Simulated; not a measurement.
# Cost against accuracy in the optics of SiO2

How far do the settings move the optical read-outs of SiO2?

Calculated with an electronic-structure code; DFT, PBE, plane-wave PAW, default files, scalar-relativistic, independent-particle optical response without local fields.

### Step 1. Set-up

The structure is trigonal, space group P3_221 (No. 154). The conventional cell has a = 4.916 Å, b = 4.916 Å, c = 5.408 Å, α = 90.00°, β = 90.00°, γ = 120.00°. Nearest to Si lie 4 O at 1.61 Å. O has 2 Si at 1.61 Å nearest. Farther neighbours and most contacts between anions are not listed.

### Step 2. Spectrum

With the density converged, the vertical transitions are summed over the zone.

The input, input.yaml:

```yaml
crystal:
  lattice:
    - [4.91636, 0.0, 0.0]
    - [-2.45818, 4.2576926541, 0.0]
    - [0.0, 0.0, 5.4084]
  atoms:
    - { symbol: Si, position: [0.53027, 0.53027, 0.0] }
    - { symbol: Si, position: [0.0, 0.46973, 0.3333333333] }
    - { symbol: Si, position: [0.46973, 0.0, 0.6666666667] }
    - { symbol: O, position: [0.58646, 0.85404, 0.8810866667] }
    - { symbol: O, position: [0.14596, 0.73242, 0.5477533333] }
    - { symbol: O, position: [0.26758, 0.41354, 0.21442] }
    - { symbol: O, position: [0.85404, 0.58646, 0.1189133333] }
    - { symbol: O, position: [0.73242, 0.14596, 0.4522466667] }
    - { symbol: O, position: [0.41354, 0.26758, 0.78558] }
kpoints:
  mp_grid: { grid: [6, 6, 5] }
scf:
  occupations: { method: fixed }
hamiltonian:
  xc: pbe
  pseudopotentials: { kind: paw }
output:
  optics:
    e_range: [0, 14]
    de: 0.05
    sigma: 0.1
    nscf_kmesh: { grid: [6, 6, 4] }
    bands: { spectra_wanted_up_to: 14 }
```

Launch:

```bash
$ dft run input.yaml --threads 4 --pin off --max-ram 8192MiB --backend cpu --events-out ev --progress --plain --runs-dir out
```

Numbers of over 12 decimals in the logs are rounded to 6 here.

Output:

```text
[...]
Crystal: 9 atoms, lattice volume = 113.211 Å³
Basis set: ecut = 420 eV, 2209 PW (Γ)
Bands: 33, of which v1, the nominal top of the filled ones, is band 24 counted from 1 (23 counted from 0)
[...]
Space group: P3221 (ITA 154), of the structure as read, at distance tolerance 4.8e-5 Å
k-points: 27 of 180 (time reversal used)
[...]
preconditioner: auto → Resta (q_TF=auto, 2.365 Å⁻¹)  ε∞=3.0  [insulator: Δε(μ)=5.985 eV  Ē_g=17.033 eV  n_scr=22 (ndim 8)  ℏωp=24.2 eV  f_vac=0.113  ε∞_Penn≈3.0]
[...]
SCF 1 converged in 8 iterations: F = -5322.125849 eV  dr2 = 2.68e-12
[...]
SCF converged after 8 iterations
Free energy (F): -5322.125849 eV
[...]
Fermi energy:    2.533922 eV
[...]
(head of the table of spectra)
# eps_inf(xx yy zz) = 2.562718 2.562718 2.575262
# eps_inf_bands = all
# eps_inf_summed_bands(xx yy zz) = 2.442627 2.442627 2.456229
# eps_inf_completed(xx yy zz) = 2.562718 2.562718 2.575262
# k_sum = mesh_cells
# eps2_relative_error = 0.0011
# eps_inf_relative_error = 0.0052
# f_sum_n_eff(xx yy zz) = 25.296766 25.296766 25.344965 of n_electrons = 48.000000
# f_sum_n_eff_momentum_only(xx yy zz) = 27.543257 27.543257 27.611950
# n_bands = 57
# n_bands_set_by = photon_energy
# valid_up_to_ev = 22.465979
# evaluated_top_ev = 44.950000
# all_electron_strengths = true
# band_completion = completed
# lanczos_steps = 7
# wanted_up_to_ev = 14.000000
# change_inside_cells = 0.0003 (estimated)
```

It took 46 s on 4 threads of Arm Neoverse V1, shared host; peak memory 1.1 GiB.

Read-outs, printed or worked out from the files:

| Property | Result |
| --- | --- |
| electronic dielectric constant ε∞, mean over x, y and z (by symmetry where fewer were run) | 2.567 |
| absorption onset, first axis (α over 10⁴ cm⁻¹, or the direct gap if that lies higher) | 7.365 eV |
| main peak of Im epsilon, first axis | 10.31 eV |
| least direct gap on the mesh | 6.304 eV |
| bands summed | 57 |
| spectra valid up to | 22.47 eV |
| program's estimate of the k-sum error in Im epsilon | 0.11 % |
| electrons in the f-sum | 25.30 |

The Im ε has structure finer than the step of the table below, so its rows give means over 0.5 eV, whole bins alone (the curve runs from 0 to 14 eV). Peaks (eV: height): E ∥ x or y 10.30: 3.89, 12.30: 2.81; E ∥ z 9.90: 3.62, 10.90: 3.06, 11.85: 3.34, 12.90: 2.79.

Im ε against photon energy; means over each step:

```tsv
photon energy (eV)	E ∥ x or y	E ∥ z
6.0	3.4e-5	0
6.5	0.00265	7.6e-4
7.0	0.0160	0.00683
7.5	0.195	0.204
8.0	0.594	0.622
8.5	0.875	0.920
9.0	1.34	1.55
9.5	2.46	3.39
10.0	3.25	3.33
10.5	3.55	2.38
11.0	2.92	2.68
11.5	2.36	2.23
12.0	2.53	2.82
12.5	2.59	2.35
13.0	2.27	2.56
13.5	2.30	2.00
```

### Step 3. Scissors of 0.4 eV

A scissors shift moves all empty bands up rigidly, as a cheap stand-in for the quasiparticle correction.

input.yaml, as its differences from that of step 2:

```diff
@@ -27,2 +27,3 @@
     sigma: 0.1
+    scissors: 0.4
     nscf_kmesh: { grid: [6, 6, 4] }
```

Output:

```text
[...]
Crystal: 9 atoms, lattice volume = 113.211 Å³
Basis set: ecut = 420 eV, 2209 PW (Γ)
Bands: 33, of which v1, the nominal top of the filled ones, is band 24 counted from 1 (23 counted from 0)
[...]
k-points: 27 of 180 (time reversal used)
[...]
SCF 1 converged in 8 iterations: F = -5322.125849 eV  dr2 = 2.68e-12
[...]
SCF converged after 8 iterations
Free energy (F): -5322.125849 eV
[...]
Fermi energy:    2.533922 eV
[...]
(head of the table of spectra)
# eps_inf(xx yy zz) = 2.517896 2.517896 2.530074
# eps_inf_bands = all
# eps_inf_summed_bands(xx yy zz) = 2.393996 2.393996 2.407447
# eps_inf_completed(xx yy zz) = 2.517896 2.517896 2.530074
# k_sum = mesh_cells
# eps2_relative_error = 0.0011
# eps_inf_relative_error = 0.0054
# f_sum_n_eff(xx yy zz) = 24.988380 24.988380 25.062407 of n_electrons = 48.000000
# f_sum_n_eff_momentum_only(xx yy zz) = 27.274026 27.274026 27.380248
# n_bands = 56
# n_bands_set_by = photon_energy
# valid_up_to_ev = 22.865979
# evaluated_top_ev = 45.100000
# all_electron_strengths = true
# band_completion = completed
# lanczos_steps = 7
# wanted_up_to_ev = 14.000000
# change_inside_cells = 0.0003 (estimated)
```

Wall time 46 s (4 threads); peak memory 1 GiB; 3 min of CPU time.

Read-outs, printed or worked out from the files:

```
electronic dielectric constant ε∞, mean over x, y and z (by symmetry where fewer were run) : 2.522
absorption onset, first axis (α over 10⁴ cm⁻¹, or the direct gap if that lies higher)      : 7.758 eV
main peak of Im epsilon, first axis                                                        : 10.71 eV
least direct gap on the mesh                                                               : 6.704 eV
bands summed                                                                               : 56
spectra valid up to                                                                        : 22.87 eV
electrons in the f-sum                                                                     : 24.99
```

The runs together, line E ∥ x or y. Im ε, E ∥ x or y against photon energy; read off at these points:

```tsv
photon energy (eV)	base run	scissors of 0.4 eV
6.00	0	0
6.50	0.00267	0
7.00	0.0140	0.00345
7.50	0.168	0.0222
8.00	0.596	0.302
8.50	0.870	0.652
9.00	1.31	0.932
9.50	2.47	1.45
10.00	3.28	2.71
10.30	3.89	2.94
10.50	3.44	3.50
10.70	3.32	3.89
11.00	2.97	3.38
11.50	2.39	2.62
12.00	2.68	2.33
12.30	2.81	2.43
12.50	2.57	2.66
13.00	2.23	2.46
13.50	2.40	2.16
14.00	2.14	2.42
```

ε∞ goes from 2.57 to 2.52, the least direct gap goes from 6.30 to 6.70 eV, the onset goes from 7.36 to 7.76 eV and the main peak goes from 10.3 to 10.7 eV, at about the same cost.

### Step 4. Scissors of 0.8 eV

The gap is opened by hand; the transitions move up and the static response falls.

input.yaml, as its differences from that of step 3:

```diff
@@ -27,3 +27,3 @@
     sigma: 0.1
-    scissors: 0.4
+    scissors: 0.8
     nscf_kmesh: { grid: [6, 6, 4] }
```

Output:

```text
[...]
Crystal: 9 atoms, lattice volume = 113.211 Å³
Basis set: ecut = 420 eV, 2209 PW (Γ)
Bands: 33, of which v1, the nominal top of the filled ones, is band 24 counted from 1 (23 counted from 0)
[...]
k-points: 27 of 180 (time reversal used)
[...]
SCF 1 converged in 8 iterations: F = -5322.125849 eV  dr2 = 2.68e-12
[...]
SCF converged after 8 iterations
Free energy (F): -5322.125849 eV
[...]
Fermi energy:    2.533922 eV
[...]
(head of the table of spectra)
# eps_inf(xx yy zz) = 2.476211 2.476211 2.487555
# eps_inf_bands = all
# eps_inf_summed_bands(xx yy zz) = 2.347795 2.347795 2.360924
# eps_inf_completed(xx yy zz) = 2.476211 2.476211 2.487555
# k_sum = mesh_cells
# eps2_relative_error = 0.0011
# eps_inf_relative_error = 0.0046
# f_sum_n_eff(xx yy zz) = 24.666786 24.666786 24.752477 of n_electrons = 48.000000
# f_sum_n_eff_momentum_only(xx yy zz) = 26.993950 26.993950 27.117625
# n_bands = 55
# n_bands_set_by = photon_energy
# valid_up_to_ev = 22.981128
# evaluated_top_ev = 44.700000
# all_electron_strengths = true
# band_completion = completed
# lanczos_steps = 8
# wanted_up_to_ev = 14.000000
# change_inside_cells = 0.0004 (estimated)
```

The job ended after 45 s (4 threads; peak memory 1 GiB; 3 min of CPU time).

Read-outs, printed or worked out from the files:

- electronic dielectric constant ε∞, mean over x, y and z (by symmetry where fewer were run): 2.480
- absorption onset, first axis (α over 10⁴ cm⁻¹, or the direct gap if that lies higher): 8.151 eV
- main peak of Im epsilon, first axis: 11.11 eV
- least direct gap on the mesh: 7.104 eV
- bands summed: 55
- spectra valid up to: 22.98 eV
- electrons in the f-sum: 24.67

The runs together, line E ∥ x or y. The Im ε, E ∥ x or y by photon energy; read off at these points:

```tsv
photon energy (eV)	base run	scissors of 0.8 eV
6.250	3.7e-4	0
6.500	0.00267	0
6.750	0.00501	0
7.000	0.0140	1.2e-4
7.250	0.0334	0.00229
7.500	0.168	0.00441
7.750	0.438	0.0105
8.000	0.596	0.0297
8.250	0.735	0.106
8.500	0.870	0.399
8.750	1.03	0.567
9.000	1.31	0.708
9.250	1.89	0.840
9.500	2.47	0.998
9.750	2.81	1.23
10.000	3.28	1.68
10.250	3.81	2.34
10.300	3.89	2.47
10.500	3.44	2.77
10.750	3.27	3.09
11.000	2.97	3.67
11.100	2.62	3.89
11.250	2.46	3.58
11.500	2.39	3.32
11.750	2.17	3.14
12.000	2.68	2.49
12.250	2.78	2.41
12.300	2.81	2.39
12.500	2.57	2.21
12.750	2.51	2.58
13.000	2.23	2.69
13.250	2.13	2.61
13.500	2.40	2.46
13.550	2.44	2.51
13.750	2.30	2.26
14.000	2.14	2.13
```

ε∞ goes from 2.57 to 2.48, the least direct gap goes from 6.30 to 7.10 eV, the onset goes from 7.36 to 8.15 eV and the main peak goes from 10.3 to 11.1 eV, at about the same cost.

### Step 5. Scissors of 1.2 eV

input.yaml, as its differences from that of step 4:

```diff
@@ -27,3 +27,3 @@
     sigma: 0.1
-    scissors: 0.8
+    scissors: 1.2
     nscf_kmesh: { grid: [6, 6, 4] }
```

Output:

```text
[...]
Crystal: 9 atoms, lattice volume = 113.211 Å³
Basis set: ecut = 420 eV, 2209 PW (Γ)
Bands: 33, of which v1, the nominal top of the filled ones, is band 24 counted from 1 (23 counted from 0)
[...]
k-points: 27 of 180 (time reversal used)
[...]
SCF 1 converged in 8 iterations: F = -5322.125849 eV  dr2 = 2.68e-12
[...]
SCF converged after 8 iterations
Free energy (F): -5322.125849 eV
[...]
Fermi energy:    2.533922 eV
[...]
(head of the table of spectra)
# eps_inf(xx yy zz) = 2.436582 2.436582 2.447471
# eps_inf_bands = all
# eps_inf_summed_bands(xx yy zz) = 2.296683 2.296683 2.311902
# eps_inf_completed(xx yy zz) = 2.436582 2.436582 2.447471
# k_sum = mesh_cells
# eps2_relative_error = 0.0011
# eps_inf_relative_error = 0.0049
# f_sum_n_eff(xx yy zz) = 23.950097 23.950097 24.171452 of n_electrons = 48.000000
# f_sum_n_eff_momentum_only(xx yy zz) = 26.364907 26.364907 26.631124
# n_bands = 53
# n_bands_set_by = photon_energy
# valid_up_to_ev = 22.500185
# evaluated_top_ev = 43.750000
# all_electron_strengths = true
# band_completion = completed
# lanczos_steps = 8
# wanted_up_to_ev = 14.000000
# change_inside_cells = 0.0004 (estimated)
```

The job ended after 45 s (4 threads; peak memory 1 GiB).

Numbers from this step:

* electronic dielectric constant ε∞, mean over x, y and z (by symmetry where fewer were run): 2.440
* absorption onset, first axis (α over 10⁴ cm⁻¹, or the direct gap if that lies higher): 8.539 eV
* main peak of Im epsilon, first axis: 11.51 eV
* least direct gap on the mesh: 7.504 eV
* bands summed: 53
* spectra valid up to: 22.50 eV
* electrons in the f-sum: 23.95

The runs together, line E ∥ x or y. The Im ε, E ∥ x or y by photon energy; read off at these points:

```tsv
photon energy (eV)	base run	scissors of 1.2 eV
6.00	0	0
6.50	0.00267	0
7.00	0.0140	0
7.50	0.168	8.1e-4
8.00	0.596	0.00572
8.50	0.870	0.0380
9.00	1.31	0.475
9.50	2.47	0.760
10.00	3.28	1.07
10.30	3.89	1.45
10.50	3.44	2.09
11.00	2.97	2.83
11.50	2.39	3.89
12.00	2.68	3.26
12.30	2.81	2.62
12.50	2.57	2.44
13.00	2.23	2.19
13.50	2.40	2.81
14.00	2.14	2.52
```

ε∞ goes from 2.57 to 2.44, the least direct gap goes from 6.30 to 7.50 eV, the onset goes from 7.36 to 8.54 eV and the main peak goes from 10.3 to 11.5 eV, at about the same cost.

### Step 6. Scissors of 1.6 eV

input.yaml, as its differences from that of step 5:

```diff
@@ -27,3 +27,3 @@
     sigma: 0.1
-    scissors: 1.2
+    scissors: 1.6
     nscf_kmesh: { grid: [6, 6, 4] }
```

Output:

```text
[...]
Crystal: 9 atoms, lattice volume = 113.211 Å³
Basis set: ecut = 420 eV, 2209 PW (Γ)
Bands: 33, of which v1, the nominal top of the filled ones, is band 24 counted from 1 (23 counted from 0)
[...]
k-points: 27 of 180 (time reversal used)
[...]
SCF 1 converged in 8 iterations: F = -5322.125849 eV  dr2 = 2.68e-12
[...]
SCF converged after 8 iterations
Free energy (F): -5322.125849 eV
[...]
Fermi energy:    2.533922 eV
[...]
(head of the table of spectra)
# eps_inf(xx yy zz) = 2.399247 2.399247 2.409702
# eps_inf_bands = all
# eps_inf_summed_bands(xx yy zz) = 2.253487 2.253487 2.269330
# eps_inf_completed(xx yy zz) = 2.399247 2.399247 2.409702
# k_sum = mesh_cells
# eps2_relative_error = 0.0012
# eps_inf_relative_error = 0.0051
# f_sum_n_eff(xx yy zz) = 23.559802 23.559802 23.834293 of n_electrons = 48.000000
# f_sum_n_eff_momentum_only(xx yy zz) = 26.029563 26.029563 26.333874
# n_bands = 52
# n_bands_set_by = photon_energy
# valid_up_to_ev = 22.262470
# evaluated_top_ev = 43.500000
# all_electron_strengths = true
# band_completion = completed
# lanczos_steps = 8
# wanted_up_to_ev = 14.000000
# change_inside_cells = 0.0003 (estimated)
```

Run time: 45 s. Hardware: 4 threads; peak memory 1 GiB.

This step gave:

- electronic dielectric constant ε∞, mean over x, y and z (by symmetry where fewer were run): 2.403
- absorption onset, first axis (α over 10⁴ cm⁻¹, or the direct gap if that lies higher): 8.926 eV
- main peak of Im epsilon, first axis: 11.91 eV
- least direct gap on the mesh: 7.904 eV
- bands summed: 52
- spectra valid up to: 22.26 eV
- program's estimate of the k-sum error in Im epsilon: 0.12 %
- electrons in the f-sum: 23.56

The runs together, line E ∥ x or y. Im ε, E ∥ x or y against photon energy; read off at these points:

```tsv
photon energy (eV)	base run	scissors of 1.6 eV
6.00	0	0
6.50	0.00267	0
7.00	0.0140	0
7.50	0.168	0
8.00	0.596	0.00187
8.50	0.870	0.00805
9.00	1.31	0.0655
9.50	2.47	0.538
10.00	3.28	0.812
10.30	3.89	0.998
10.50	3.44	1.17
11.00	2.97	2.26
11.50	2.39	2.94
11.90	2.43	3.89
12.00	2.68	3.74
12.30	2.81	3.32
12.50	2.57	3.25
13.00	2.23	2.42
13.50	2.40	2.43
14.00	2.14	2.67
```

ε∞ goes from 2.57 to 2.40, the least direct gap goes from 6.30 to 7.90 eV, the onset goes from 7.36 to 8.93 eV and the main peak goes from 10.3 to 11.9 eV, at about the same cost.

### Step 7. Scissors of 2 eV

input.yaml, as its differences from that of step 6:

```diff
@@ -27,3 +27,3 @@
     sigma: 0.1
-    scissors: 1.6
+    scissors: 2.0
     nscf_kmesh: { grid: [6, 6, 4] }
```

Output:

```text
[...]
Crystal: 9 atoms, lattice volume = 113.211 Å³
Basis set: ecut = 420 eV, 2209 PW (Γ)
Bands: 33, of which v1, the nominal top of the filled ones, is band 24 counted from 1 (23 counted from 0)
[...]
k-points: 27 of 180 (time reversal used)
[...]
SCF 1 converged in 8 iterations: F = -5322.125849 eV  dr2 = 2.68e-12
[...]
SCF converged after 8 iterations
Free energy (F): -5322.125849 eV
[...]
Fermi energy:    2.533922 eV
[...]
(head of the table of spectra)
# eps_inf(xx yy zz) = 2.364238 2.364238 2.374626
# eps_inf_bands = all
# eps_inf_summed_bands(xx yy zz) = 2.212117 2.212117 2.227922
# eps_inf_completed(xx yy zz) = 2.364238 2.364238 2.374626
# k_sum = mesh_cells
# eps2_relative_error = 0.0012
# eps_inf_relative_error = 0.0051
# f_sum_n_eff(xx yy zz) = 23.167148 23.167148 23.461637 of n_electrons = 48.000000
# f_sum_n_eff_momentum_only(xx yy zz) = 25.697818 25.697818 26.009297
# n_bands = 51
# n_bands_set_by = photon_energy
# valid_up_to_ev = 22.204475
# evaluated_top_ev = 43.550000
# all_electron_strengths = true
# band_completion = completed
# lanczos_steps = 8
# wanted_up_to_ev = 14.000000
# change_inside_cells = 0.0003 (estimated)
```

Run time: 44 s. Hardware: 4 threads; peak memory 0.98 GiB.

Read-outs, printed or worked out from the files:

```
electronic dielectric constant ε∞, mean over x, y and z (by symmetry where fewer were run) : 2.368
absorption onset, first axis (α over 10⁴ cm⁻¹, or the direct gap if that lies higher)      : 9.314 eV
main peak of Im epsilon, first axis                                                        : 12.31 eV
least direct gap on the mesh                                                               : 8.304 eV
bands summed                                                                               : 51
spectra valid up to                                                                        : 22.20 eV
electrons in the f-sum                                                                     : 23.17
```

The runs together, line E ∥ x or y. Im ε, E ∥ x or y against photon energy; read off at these points:

```tsv
photon energy (eV)	base run	scissors of 2 eV
6.00	0	0
6.50	0.00267	0
7.00	0.0140	0
7.50	0.168	0
8.00	0.596	0
8.50	0.870	0.00267
9.00	1.31	0.0140
9.50	2.47	0.168
10.00	3.28	0.596
10.30	3.89	0.760
10.50	3.44	0.870
11.00	2.97	1.31
11.50	2.39	2.47
12.00	2.68	3.28
12.30	2.81	3.89
12.50	2.57	3.44
13.00	2.23	2.97
13.50	2.40	2.39
14.00	2.14	2.68
```

ε∞ goes from 2.57 to 2.37, the least direct gap goes from 6.30 to 8.30 eV, the onset goes from 7.36 to 9.31 eV and the main peak goes from 10.3 to 12.3 eV, at about the same cost.

### Step 8. Runs side by side

Times are for 4 threads of Arm Neoverse V1, shared host. The runs compared:

```tsv
no.	run	least direct gap on the mesh (eV)	absorption onset, first axis (α over 10⁴ cm⁻¹, or the direct gap if that lies higher) (eV)	electronic dielectric constant ε∞, mean over x, y and z (by symmetry where fewer were run)	main peak of Im epsilon, first axis (eV)	time	memory (GiB)
1	spectrum	6.304	7.365	2.567	10.31	46 s	1.1
2	scissors of 0.4 eV	6.704	7.758	2.522	10.71	46 s	1.0
3	scissors of 0.8 eV	7.104	8.151	2.480	11.11	45 s	1.0
4	scissors of 1.2 eV	7.504	8.539	2.440	11.51	45 s	1.0
5	scissors of 1.6 eV	7.904	8.926	2.403	11.91	45 s	1.0
6	scissors of 2 eV	8.304	9.314	2.368	12.31	44 s	0.98
```

### Step 9. What came out

```json
{
  "electronic dielectric constant ε∞, mean over x, y and z (by symmetry where fewer were run) (independent particles)": "2.57",
  "absorption onset, first axis (α over 10⁴ cm⁻¹, or the direct gap if that lies higher)": "7.36 eV",
  "main peak of Im epsilon, first axis": "10.3 eV"
}
```

What this shows: ε∞ moves most in “scissors of 2 eV” (-8 %), “scissors of 1.6 eV” (-6 %) and “scissors of 1.2 eV” (-5 %). The absorption coefficient passes 10⁴ cm⁻¹ only at 7.36 eV, 1.06 eV above the least direct gap: the lowest transitions are weak or forbidden for this polarisation, or few states take part. Across the runs of step 8 the least direct gap on the mesh runs from 6.30 eV (spectrum) to 8.30 eV (scissors of 2 eV). Excitons and phonon-assisted transitions are missing, and so are local fields; PBE gaps are as a rule too small, which pulls the onset down and ε∞ up. In the base run ε includes the program's bounded estimate of what the bands above those summed add.

[Logs are printed without paths, hosts, clocks, repeated set-up lines and the standing remarks that a program may print on its own settings, such as how far it seeks lower states.]

[Hosts, paths, dates, database ids (printed as entryN), source tags and the programs' standing remarks are cut or masked in the printed files.]
